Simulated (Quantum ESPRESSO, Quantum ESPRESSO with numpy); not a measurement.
# MgS (Niningerite): |S| of electrons against n = N_ionised, fitted and tested on a withheld row

System: MgS (Niningerite), 1 Mg and 1 S in the cell, space group Fm-3m. Cell as run: a = 3.679, b = 3.679, c = 3.679 Å, angles 60.0, 60.0, 60.0°, 2 atoms. From the study “MgS (Niningerite): polar coupling, polarons and model mobilities”.

Method: DFT PBEsol, scalar-relativistic, plane waves, PseudoDojo norm-conserving pseudopotentials (Quantum ESPRESSO 7.5). Settings shared by all rows: cutoff 84 Ry, fixed occupations. The continuum model cannot tell whether a carrier traps itself on a few atoms, as holes do in many halides and oxides. Two models stand side by side: the polaron model dresses the carrier and counts polar modes alone, while the relaxation-time model keeps the bare mass and adds acoustic and impurity scattering, so their mobilities need not agree. Hellwarth's formula also reads low where kT is well under the phonon energy, by about 3kT/2ħω. These are closed-form models on parabolic, isotropic bands, good for trends.

Parabolic valleys; elastic rates added, polar scattering with in-scattering (Rode's ladder).

Results; the value marked ? is withheld:

```csv
n = N_ionised (cm⁻³),|S| of electrons (μV/K)
1.000e15,998
1.000e16,800
1.000e17,604
1.000e18,?
1.000e19,229
1.000e20,91
```

Choose a law, fit it, and give the withheld |S| of electrons (n = N_ionised = 1.000e18 cm⁻³).

**Law.** For a non-degenerate semiconductor the Seebeck coefficient moves by (k/e) ln 10 = 198 μV/K for each decade of carriers, a straight line in log10 n. Only rows with |S| over 200 μV/K (a picked bound, near the onset of degeneracy) and past any maximum of |S| are used. In symbols, S = c0 + c1 log10 n, with |S| of electrons in μV/K.

**Fit.** Least squares on 4 rows: the means are 16.75 for log10 n and 657.75 for the value; the sums about the means are Sxx = 8.75 and Sxy = -1680.25. So c1 = Sxy/Sxx = -192.03 and c0 = 657.75 − c1 × 16.75 = 3874.23.

```csv
n = N_ionised (cm⁻³),log10 n,computed,fit,computed − fit
1.000e15,15,998,993.8,4.2
1.000e16,16,800,801.8,-1.8
1.000e17,17,604,609.7,-5.7
1.000e19,19,229,225.7,3.3
```

The slope is -192 μV/K a decade, 97 % of the non-degenerate 198.

**Prediction.** At n = N_ionised = 1.000e18 cm⁻³, log10 n = 18, so the law predicts 417.7 μV/K. The computed value is 413 μV/K, 4.7 below the prediction (1.1 % of it). The row lies between fitted rows, so this is an interpolation. The miss is about equal to the rms residual of the fit, 4.0.

Wall times in the study that this comes from, which may hold more runs than are used here (PBEsol, MgS, 2 atoms, cutoff 84 Ry), on shared hosts:

| program | run | k-mesh | dense mesh | hardware | runs | wall time |
| --- | --- | --- | --- | --- | --- | --- |
| Quantum ESPRESSO's pw.x | SCF | 6×6×6 | – | 4 MPI ranks of Arm Neoverse V1 | 7 | 3.4 to 6.6 s each |
| Quantum ESPRESSO's pw.x | SCF | 8×8×8 | – | 4 MPI ranks of Arm Neoverse V1 | 1 | 7 s |
| Quantum ESPRESSO's pw.x | states at fixed density | 22×22×22 | 22×22×22 | 4 MPI ranks of Arm Neoverse V1 | 1 | 51 s |
| Quantum ESPRESSO's pw.x | bands at fixed density | – | – | 4 MPI ranks of Arm Neoverse V1 | 7 | 1.3 to 24 s each |
| Quantum ESPRESSO's ph.x | phonons by linear response | 8×8×8 | – | 4 MPI ranks of Arm Neoverse V1 | 1 | 1.8 min |
| Quantum ESPRESSO's dynmat.x | zone-centre modes, IR and Raman | 8×8×8 | – | 1 thread of Arm Neoverse V1 | 2 | 0.45 s each |

Each time is that of one step. Some steps read the files of earlier runs, which need not all be listed here.

[Launcher and loader lines and one remark on files are left out of these logs.]

[Logs are printed without paths, hosts, clocks, repeated set-up lines and the standing remarks that a program may print on its own settings, such as how far it seeks lower states.]

[Hosts, paths, dates, database ids (printed as entryN), source tags and the programs' standing remarks are cut or masked in the printed files.]
